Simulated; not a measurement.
# Where V_O-H puts its levels in the gap of LuVO4 (I4_1/amd), part 2 of 2

Charge states of V_O-H in LuVO4 (I4_1/amd), set against the band edges. Model: a cell of 24 host atoms with 1 O taken out and 1 H put in.

Place-levels on r2SCAN runs: charge-transition levels and formation energies with image-charge correction and potential alignment at the atomic sites; PAW set soft_1.

So far. Step 5 (Placing the levels, r2SCAN, k-mesh 1x1x1 Gamma): Under r2SCAN the gap is 3.34 eV, (+2/+1) -0.01 (outside the gap), (+1/0) 2.63 eV. Step 6 (place-levels, r2SCAN, k-mesh 1x1x1 zone corner): Under r2SCAN the gap is 3.34 eV, (+2/+1) 0.00 (with band filling), (+1/0) 2.73 eV; the stage before (r2SCAN, at other k-points) gave a gap of 3.34 eV and levels within 0.10 eV of these.

### Step 7. place-levels, r2SCAN, k-mesh 2x2x2 Gamma

The energy is taken again at a 2×2×2 Γ-centred mesh, on the same structure.

The input, qp1.s2/input.yaml:

```yaml
crystal:
  checkpoint: "../qp1.relax.run"
  host: checkpoint
total_charge: 1
basis:
  ecutwfc: 500
  xc_grid: 2
hamiltonian:
  xc: r2scan
  pseudopotentials: { kind: paw, paw: { folder: soft_1 } }
kpoints:
  mp_grid: { grid: [2, 2, 2] }
scf:
  occupations: { method: fermi_dirac, width: 0.01 }
  max_iter: 100
output:
  forces: true
  eigenvalues: true
  charged_corrections:
    epsilon: [4.18, 4.18, 5.02]
    static_epsilon: [10.08, 10.08, 17.57]
    defect_position: [0.813122, 0.5, 0.574667]
checkpoint:
  read: "../qp1.relax.run"
  write: "../qp1.s2.run"
  compress: false
  write_wavefunctions: false
  write_every: 100000
```

The job ended after 9.1 s (8 threads of Arm Neoverse V1, shared host; peak memory 2.3 GiB).

The input, levels.s2.yaml:

```yaml
host:
  run: host.s2.run
  levels_from: { run: edges.s2.run }
states: [q0_M1.s2.run, qp1.s2.run, qp2_M1.s2.run]
geometry_from:
  q0_M1.s2.run: q0_M1.relax.run
  qp1.s2.run: qp1.relax.run
  qp2_M1.s2.run: qp2_M1.relax.run
  host.s2.run: host.relax.run
chemical_potentials:
  O:
    energy: -565.989614
    dataset: <sha256 of the dataset>
  H:
    energy: -15.945394
    dataset: "<sha256 of the dataset>"
```

Launch:

```sh
> dft place-levels levels.s2.yaml -- --threads 8 --pin off --max-ram 15073MiB
```

Numbers of over 12 decimals in the logs are rounded to 6 here.

Output:

```text
(+2/+1) 0.051 eV above the valence edge, 3.287 eV under the conduction edge
(+1/0) 2.699 eV above the valence edge, 0.640 eV under the conduction edge
formation energy of charge +2: +1.982 eV with the Fermi level at the valence edge
formation energy of charge +1: +2.033 eV with the Fermi level at the valence edge
formation energy of charge 0: +4.732 eV with the Fermi level at the valence edge
[...]
[... the lines on each state left out ...]
```

The job ended after 0.17 s (8 threads).

Under r2SCAN the gap is 3.34 eV, (+2/+1) 0.05, (+1/0) 2.70 eV; the stage before (r2SCAN, at other k-points) gave a gap of 3.34 eV and levels within 0.05 eV of these.

### Step 8. place-levels, r2SCAN, k-mesh 2x2x2 shifted

The energy is taken again at a 2×2×2 shifted mesh, on the same structure.

qp1.s3/input.yaml, as its differences from qp1.s2/input.yaml of step 7:

```diff
@@ -11,3 +11,3 @@
 kpoints:
-  mp_grid: { grid: [2, 2, 2] }
+  mp_grid: { grid: [2, 2, 2], shift: [0.5, 0.5, 0.5] }
 scf:
@@ -24,3 +24,3 @@
   read: "../qp1.relax.run"
-  write: "../qp1.s2.run"
+  write: "../qp1.s3.run"
   compress: false
```

It took 9.8 s on 8 threads; peak memory 1.4 GiB; 74 s of CPU time.

The input, levels.s3.yaml:

```yaml
host:
  run: host.s3.run
  levels_from: { run: edges.s3.run }
states: [q0_M1.s3.run, qp1.s3.run, qp2_M1.s3.run]
geometry_from:
  q0_M1.s3.run: q0_M1.relax.run
  qp1.s3.run: qp1.relax.run
  qp2_M1.s3.run: qp2_M1.relax.run
  host.s3.run: host.relax.run
chemical_potentials:
  O:
    energy: -565.989614
    dataset: <sha256 of the dataset>
  H:
    energy: -15.945394
    dataset: "<sha256 of the dataset>"
```

Launch:

```sh
> dft place-levels levels.s3.yaml -- --threads 8 --pin off --max-ram 15073MiB
```

Output:

```text
[...]
(+1/0) 2.700 eV above the valence edge, 0.639 eV under the conduction edge
formation energy of charge +2: +2.044 eV with the Fermi level at the valence edge
formation energy of charge +1: +2.035 eV with the Fermi level at the valence edge
formation energy of charge 0: +4.735 eV with the Fermi level at the valence edge
[...]
[... the lines on each state left out ...]
```

Elapsed: 0.17 s, on 8 threads.

Under r2SCAN the gap is 3.34 eV, (+2/+1) -0.01 (outside the gap) (with band filling), (+1/0) 2.70 eV; the stage before (r2SCAN, at other k-points) gave a gap of 3.34 eV and levels within 0.06 eV of these.

### Step 9. place-levels, r2SCAN, k-mesh 3x3x3 Gamma

The energy is taken again at a 3×3×3 Γ-centred mesh, on the same structure.

qp1.s4/input.yaml, as its differences from qp1.s3/input.yaml of step 8:

```diff
@@ -11,3 +11,3 @@
 kpoints:
-  mp_grid: { grid: [2, 2, 2], shift: [0.5, 0.5, 0.5] }
+  mp_grid: { grid: [3, 3, 3] }
 scf:
@@ -24,3 +24,3 @@
   read: "../qp1.relax.run"
-  write: "../qp1.s3.run"
+  write: "../qp1.s4.run"
   compress: false
```

It took 29 s on 8 threads; peak memory 2.6 GiB.

The input, levels.s4.yaml:

```yaml
host:
  run: host.s4.run
  levels_from: { run: edges.s4.run }
states: [q0_M1.s4.run, qp1.s4.run, qp2_M1.s4.run]
geometry_from:
  q0_M1.s4.run: q0_M1.relax.run
  qp1.s4.run: qp1.relax.run
  qp2_M1.s4.run: qp2_M1.relax.run
  host.s4.run: host.relax.run
chemical_potentials:
  O:
    energy: -565.989614
    dataset: <sha256 of the dataset>
  H:
    energy: -15.945394
    dataset: "<sha256 of the dataset>"
```

Launch:

```sh
> dft place-levels levels.s4.yaml -- --threads 8 --pin off --max-ram 15073MiB
```

Output:

```text
(+2/+1) 0.023 eV above the valence edge, 3.316 eV under the conduction edge
(+1/0) 2.699 eV above the valence edge, 0.639 eV under the conduction edge
formation energy of charge +2: +2.011 eV with the Fermi level at the valence edge
formation energy of charge +1: +2.034 eV with the Fermi level at the valence edge
formation energy of charge 0: +4.733 eV with the Fermi level at the valence edge
[...]
[... the lines on each state left out ...]
```

The job ended after 0.18 s (8 threads).

Under r2SCAN the gap is 3.34 eV, (+2/+1) 0.02, (+1/0) 2.70 eV; the stage before (r2SCAN, at other k-points) gave a gap of 3.34 eV and levels within 0.03 eV of these.

### Step 10. Cost and result

Levels between neighbouring charges, in eV above each run's own valence top:

|  | gap (eV) | (+2/+1) | (+1/0) | CPU time a state at this stage (restarts are quicker than cold starts) |
| --- | --- | --- | --- | --- |
| r2SCAN, 2×2×2 shifted mesh | 3.34 | -0.01 | 2.70 | 2.8 min |
| k-mesh 1x1x1 Gamma | 3.34 | -0.01 | 2.63 | 37 s |
| k-mesh 1x1x1 zone corner | 3.34 | 0.00 | 2.73 | 40 s |
| k-mesh 2x2x2 Gamma | 3.34 | 0.05 | 2.70 | 2.4 min |
| k-mesh 2x2x2 shifted | 3.34 | -0.01 | 2.70 | 2.4 min |
| k-mesh 3x3x3 Gamma | 3.34 | 0.02 | 2.70 | 8.1 min |

Cost of the single points in the series (mean over the states), on Arm Neoverse V1, shared host:

| setting | threads | wall time | peak memory (GiB) | SCF cycles | plane waves |
| --- | --- | --- | --- | --- | --- |
| k-mesh 1x1x1 Gamma | 8 | 5.4 s | 0.81 | 13 | 7771 |
| k-mesh 1x1x1 zone corner | 8 | 5.8 s | 1.0 | 15 | 7771 |
| k-mesh 2x2x2 Gamma | 8 | 19 s | 2.6 | 11 | 7771 |
| k-mesh 2x2x2 shifted | 8 | 19 s | 2.3 | 10 | 7771 |
| k-mesh 3x3x3 Gamma | 8 | 62 s | 3.0 | 11 | 7771 |

### Step 11. Results

```
gap of the host                                                             : 3.34 eV (r2SCAN)
level (plus 2/plus 1)                                                       : 0.01 eV below the valence top (-0.02 eV above the valence top without the band-filling term)
level (plus 1/0)                                                            : 2.70 eV above the valence top
lowest of the charges placed, just above the valence top (0.02 eV)          : +1
lowest of the charges placed, just below the conduction bottom (0.02 eV)    : 0
lowest formation energy at mid-gap of the charges run, elemental references : 3.70 eV
```

**Reading.** Of the charges placed (0, +1 and +2), the lowest changes at 2.70 eV (+1/0) above the valence top, in a gap of 3.34 eV. Charges below 0 were not placed, so these runs say nothing of levels that involve them. States placed: +2 at 1 μB; +1 at 0 μB; 0 at 1 μB. Other spin states or structures, where not listed, weren't placed. The program finds carriers beyond a band edge of the host and adds a band-filling term at charge +2 (-0.01 eV); steps to such a charge show no bound level, and a defect level inside a band would be read the same way. Against the last setting (k-mesh 3x3x3 Gamma) the levels differ by up to 0.07 eV at k-mesh 1x1x1 Gamma, 0.03 eV at k-mesh 1x1x1 zone corner, 0.03 eV at k-mesh 2x2x2 Gamma, 0.03 eV at k-mesh 2x2x2 shifted; coarse members of the series are not the defect's levels. H is taken at its element; compounds, which aren't counted here, bound the chemical potentials and would shift these formation energies. Going from one point at (¼, ¼, ¼) to a 2×2×2 shifted mesh moves the levels that carry no band-filling term by up to 0.02 eV and formation energies against the elements by up to 0.02 eV; band-filling terms, which differ between samplings, are in these energies. The program doubts the alignment of potentials for at least one state, a sign that the cell is small. Keep in mind: the images are only 6.2 Å apart; r2SCAN makes the gap too small and tends to spread out bound carriers; where a gas molecule sets a chemical potential or the host's formation energy, its binding is uncorrected; spin–orbit coupling, which can matter with heavy atoms, is left out; force components of up to 0.17 eV/Å remain in a run at the final settings.

[Logs are printed without paths, hosts, clocks, repeated set-up lines and the standing remarks that a program may print on its own settings, such as how far it seeks lower states.]

[Hosts, paths, dates, database ids (printed as entryN), source tags and the programs' standing remarks are cut or masked in the printed files.]

[Where a table of states has a column of steps, it counts the stored structures, which are thinned; the runs took as many ionic steps or more.]

[A defect's name tells the site on which it was built; relaxed atoms can leave that site.]

[For some hosts the program warned that the k-mesh of the response run may be too coarse for force constants and the static dielectric constant; such warnings are not shown here.]
